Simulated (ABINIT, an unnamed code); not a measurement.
# BeSe (F-43m): Bethe-Salpeter spectra with ABINIT, part 3 of 4

Wanted: excitons and ε₂ of BeSe (F-43m), with cost.

ABINIT 10.8.3.22 (patched build) and the unnamed code; PBE and many-body steps on it, plane waves. Known limits of the many-body steps: not at the basis limit; exchange with frozen shells missing; no spin-orbit coupling; coarse k mesh; bindings not settled in the k mesh.

So far. Step 9 (Dielectric constant by perturbation theory): The field response gives a mean ε∞ of 6.08, which the model screening below takes as its input. Step 11 (Empty states on the mesh, 6×6×6 mesh, 24 bands): On this mesh the gap is 2.622 eV.

The database entry behind the starting cell differs from later determinations by our own check (about 1.3 % short), so it need not match the best structure at ambient conditions.

## 12. Denser, shifted k mesh (6×6×6)

This step: Bethe-Salpeter equation on PBE with a scissors shift, plane waves, norm-conserving pseudopotentials.

The input, run.abi:

```
acell 3*1.0 Angstrom
rprim 
  -0.000000000000 2.535000000000 2.535000000000
  2.535000000000 0.000000000000 2.535000000000
  2.535000000000 2.535000000000 -0.000000000000
ntypat 2
znucl 4 34
natom 2
typat 1 2
xred 
  0.000000000000 0.000000000000 0.000000000000
  0.250000000000 0.250000000000 0.250000000000
pp_dirpath "pseudos"
pseudos "Be.upf, Se.upf"
ecut 39
ngkpt 6 6 6
nshiftk 1
shiftk 0.11 0.21 0.31
kptopt 3
chksymbreak 0
istwfk *1
occopt 1
irdwfk 1
optdriver 99
bs_calctype 1
mbpt_sciss 1.668 eV
bs_loband 8
nband 14
bs_exchange_term 1
bs_coulomb_term 21
bs_coupling 0
bs_algorithm 2
bs_freq_mesh 0 12 0.1 eV
zcut 0.15 eV
ecuteps 3
ecutwfn 19.5
inclvkb 2
mdf_epsinf 6.08
irdden 1
bs_haydock_niter 300
bs_haydock_tol -0.02 0
indata_prefix "in"
outdata_prefix "out"
tmpdata_prefix "tmp"
```

The run is started by

```
$ abinit run.abi > log
```

Numbers of over 12 decimals in the logs are rounded to 6 here.

Log:

```text
.Version 10.8.3.22 of ABINIT. v10.8.2 released Aug 2026.

 Symmetries : space group F-4 3 m (#216); Bravais cF (face-center cubic)
[... echo of the input left out ...]
== DATASET  1 ==================================================================
-   mpi_nproc: 1, omp_nthreads: -1 (-1 if OMP is not activated)

--- !DatasetInfo
iteration_state: {dtset: 1, }
dimensions: {natom: 2, nkpt: 216, mband: 14, nsppol: 1, nspinor: 1, nspden: 1, mpw: 925, }
cutoff_energies: {ecut:  19.5, pawecutdg:  -1.0, }
[...]
0.1000   6.4695   0.0039   5.3744   0.0019   5.8738   0.0027
   0.2000   6.4733   0.0078   5.3763   0.0038   5.8765   0.0054
[...]
0.8000   6.5521   0.0321   5.4150   0.0156   5.9307   0.0220
   0.9000   6.5749   0.0365   5.4260   0.0177   5.9463   0.0249

== END DATASET(S) ==============================================================
================================================================================

 -outvars: echo values of variables after computation  --------
           etotal      0.0000000000E+00
            nband          14
             nkpt         216
          spgroup         216
 [... the other variables as echoed above ...]

 Calculation completed.
```

This step gave:

* direct gap of the transition levels: 6.432 eV
* transitions in the window: 2592
* Coulomb term of one mesh cell: 0.3508 eV

Mean over the three Cartesian directions of q; broadening 0.15 eV; transition window only. Limits: finite bands, cutoff and mesh; exchange with frozen shells missing; no spin-orbit coupling; exciton not shown settled in the k mesh. The ε₂ by photon energy; read off at these points:

```
photon energy (eV)     BSE  no electron-hole interaction  Kohn-Sham, no shift
              0.00       0                             0                    0
              0.50  0.0135                       0.00963               0.0196
              1.00  0.0278                        0.0197               0.0408
              1.50  0.0439                        0.0308               0.0656
              2.00  0.0631                        0.0435               0.0969
              2.50  0.0872                        0.0588                0.140
              3.00   0.120                        0.0781                0.204
              3.50   0.166                         0.104                0.312
              4.00   0.236                         0.139                0.530
              4.50   0.358                         0.193                 1.22
              5.00   0.601                         0.280                 5.47
              5.50    1.26                         0.446                 13.3
              6.00    5.85                         0.872                 19.2
              6.30    14.6                          1.78                 24.3
              6.50    19.4                          3.36                 19.3
              6.70    25.1                          6.01                 11.4
              7.00    21.2                          10.3                 9.61
              7.50    18.5                          17.3                 8.83
              8.00    6.55                          24.5                 8.08
              8.50    8.46                          9.35                 7.38
              9.00    5.70                          10.4                 6.08
              9.50    5.78                          7.93                 4.16
             10.00    5.04                          8.16                 2.92
             10.50    3.88                          6.41                 1.89
             11.00    3.10                          4.69                 1.25
             11.50    2.12                          3.82                0.979
```

## 13. Empty states on the mesh, 8×8×8 mesh, 24 bands

This step: DFT, PBE, plane waves, norm-conserving pseudopotentials.

The input, run.abi:

```
acell 3*1.0 Angstrom
rprim 
  -0.000000000000 2.535000000000 2.535000000000
  2.535000000000 0.000000000000 2.535000000000
  2.535000000000 2.535000000000 -0.000000000000
ntypat 2
znucl 4 34
natom 2
typat 1 2
xred 
  0.000000000000 0.000000000000 0.000000000000
  0.250000000000 0.250000000000 0.250000000000
pp_dirpath "pseudos"
pseudos "Be.upf, Se.upf"
ecut 39
ngkpt 8 8 8
nshiftk 1
shiftk 0.11 0.21 0.31
kptopt 3
chksymbreak 0
iscf -2
irdden 1
istwfk *1
nband 24
nbdbuf 4
tolwfr 1e-09
nstep 60
prtvol 0
indata_prefix "in"
outdata_prefix "out"
tmpdata_prefix "tmp"
```

The run is started by

```
$ abinit run.abi > log
```

Log:

```text
.Version 10.8.3.22 of ABINIT. v10.8.2 released Aug 2026.

 Symmetries : space group F-4 3 m (#216); Bravais cF (face-center cubic)
[... echo of the input left out ...]
== DATASET  1 ==================================================================
-   mpi_nproc: 1, omp_nthreads: -1 (-1 if OMP is not activated)

--- !DatasetInfo
iteration_state: {dtset: 1, }
dimensions: {natom: 2, nkpt: 512, mband: 24, nsppol: 1, nspinor: 1, nspden: 1, mpw: 2634, }
cutoff_energies: {ecut:  39.0, pawecutdg:  -1.0, }
[...]
-3.50874   -1.57109   -1.57109   -1.57109   -1.57081   -1.57081   -0.36684    0.14663
   0.14890    0.14993    0.32413    0.33581    0.33719    0.33831    0.60316    0.61003
   0.61694    0.69438    0.69481    0.70300    0.86050    1.20402    1.20489    1.20863
 prteigrs : prtvol=0 or 1, do not print more k-points.

== END DATASET(S) ==============================================================
================================================================================

 -outvars: echo values of variables after computation  --------
            nband          24
             nkpt         512
          spgroup         216
 [... the other variables as echoed above ...]

 Calculation completed.
```

This step gave:

```
gap                                                           : 2.585 eV
k of the valence top                                          : 0.0138, 0.0263, 0.0388
k of the conduction bottom                                    : 0.0138, -0.4737, -0.4612
least direct gap                                              : 4.740 eV
k points computed                                             : 512
lowest point of the top converged band, above the valence top : 15.05 eV
```

On this mesh the gap is 2.585 eV.

## 14. Denser, shifted k mesh (8×8×8)

This step: Bethe-Salpeter equation on PBE with a scissors shift, plane waves, norm-conserving pseudopotentials.

Edit run.abi of step 13 so:

```diff
@@ -20,10 +20,23 @@
 chksymbreak 0
-iscf -2
+istwfk *1
+occopt 1
+irdwfk 1
+optdriver 99
+bs_calctype 1
+mbpt_sciss 1.668 eV
+bs_loband 8
+nband 14
+bs_exchange_term 1
+bs_coulomb_term 21
+bs_coupling 0
+bs_algorithm 2
+bs_freq_mesh 0 12 0.1 eV
+zcut 0.15 eV
+ecuteps 3
+ecutwfn 19.5
+inclvkb 2
+mdf_epsinf 6.08
 irdden 1
-istwfk *1
-nband 24
-nbdbuf 4
-tolwfr 1e-09
-nstep 60
-prtvol 0
+bs_haydock_niter 300
+bs_haydock_tol -0.02 0
 indata_prefix "in"
```

The run is started by

```
$ abinit run.abi > log
```

Log:

```text
.Version 10.8.3.22 of ABINIT. v10.8.2 released Aug 2026.

 Symmetries : space group F-4 3 m (#216); Bravais cF (face-center cubic)
[... echo of the input left out ...]
== DATASET  1 ==================================================================
-   mpi_nproc: 1, omp_nthreads: -1 (-1 if OMP is not activated)

--- !DatasetInfo
iteration_state: {dtset: 1, }
dimensions: {natom: 2, nkpt: 512, mband: 14, nsppol: 1, nspinor: 1, nspden: 1, mpw: 927, }
cutoff_energies: {ecut:  19.5, pawecutdg:  -1.0, }
[...]
0.1000   6.3659   0.0037   5.2996   0.0019   5.7837   0.0026
   0.2000   6.3696   0.0075   5.3014   0.0037   5.7863   0.0052
[...]
0.8000   6.4454   0.0309   5.3388   0.0151   5.8385   0.0212
   0.9000   6.4673   0.0350   5.3495   0.0171   5.8535   0.0240

== END DATASET(S) ==============================================================
================================================================================

 -outvars: echo values of variables after computation  --------
           etotal      0.0000000000E+00
            nband          14
             nkpt         512
          spgroup         216
 [... the other variables as echoed above ...]

 Calculation completed.
```

Numbers from this step:

| Property | Result |
| --- | --- |
| direct gap of the transition levels | 6.408 eV |
| transitions in the window | 6144 |
| Coulomb term of one mesh cell | 0.2631 eV |

Mean over the three Cartesian directions of q; broadening 0.15 eV; transition window only. Limits: finite bands, cutoff and mesh; exchange with frozen shells missing; no spin-orbit coupling; exciton not shown settled in the k mesh. Table of ε₂ by photon energy; read off at these points:

```
photon energy (eV)      BSE  no electron-hole interaction  Kohn-Sham, no shift
             0.000        0                             0                    0
             0.250  0.00647                       0.00465              0.00937
             0.500    0.013                       0.00933               0.0189
             0.750   0.0198                        0.0141               0.0288
             1.000   0.0268                        0.0191               0.0393
             1.250   0.0343                        0.0243               0.0506
             1.500   0.0423                        0.0298               0.0631
             1.750   0.0510                        0.0358               0.0771
             2.000   0.0607                        0.0421               0.0930
             2.250   0.0715                        0.0492                0.112
             2.500   0.0838                        0.0569                0.134
             2.750   0.0979                        0.0656                0.161
             3.000    0.114                        0.0754                0.194
             3.250    0.134                        0.0867                0.237
             3.500    0.158                        0.0998                0.295
             3.750    0.187                         0.115                0.376
             4.000    0.224                         0.134                0.496
             4.250    0.271                         0.156                0.701
             4.500    0.334                         0.184                 1.12
             4.750    0.423                         0.220                 2.40
             5.000    0.551                         0.266                 4.88
             5.250    0.756                         0.329                 8.01
             5.500     1.11                         0.419                 12.2
             5.750     1.89                         0.561                 15.1
             6.000     4.28                         0.807                 17.9
             6.250     11.0                          1.42                 22.3
             6.300     12.4                          1.61                 22.8
             6.500     17.8                          3.08                 16.3
             6.750     24.0                          5.89                 11.6
             6.800     25.0                          6.52                 11.3
             7.000     21.9                          9.10                 12.6
             7.250     20.2                          13.3                 13.1
             7.500     18.9                          15.8                 11.2
             7.750     11.6                          19.4                 10.2
             8.000     7.68                          22.5                 9.88
             8.250     8.24                          13.9                 8.68
             8.500     10.1                          11.3                 6.87
             8.750     7.73                          13.5                 5.59
             9.000     6.82                          12.2                 4.25
             9.250     6.54                          10.8                 3.38
             9.500     6.02                          10.1                 2.67
             9.750     5.12                          9.67                 2.39
            10.000     4.15                          8.00                 2.26
            10.250     3.25                          6.41                 2.40
            10.500     2.74                          5.07                 2.52
            10.750     2.28                          3.96                 2.24
            11.000     2.03                          3.12                 1.91
            11.250     1.96                          2.55                 1.73
            11.500     1.97                          2.34                 1.42
            11.750     2.06                          2.31                 1.27
```

(Part 3 of 4 ends here.)

[Paths, hosts, dates, memory and timing lines, banners, echoed tables and standing remarks are left out of the program output.]

[Logs are printed without paths, hosts, clocks, repeated set-up lines and the standing remarks that a program may print on its own settings, such as how far it seeks lower states.]

[Runs of the session that timed out or met a known fault of the program may be left out.]

[Hosts, paths, dates, database ids (printed as entryN), source tags and the programs' standing remarks are cut or masked in the printed files.]

[G0W0 gaps are taken among the corrected bands and points alone; a level outside them can change the order at an edge.]

[Where the unnamed code stands beside ABINIT at settings called matched, ABINIT's density can come from a denser mesh and the files from another edition; pairs whose starting gaps differed by over 0.03 eV were left out, so agreement reads better than it is.]
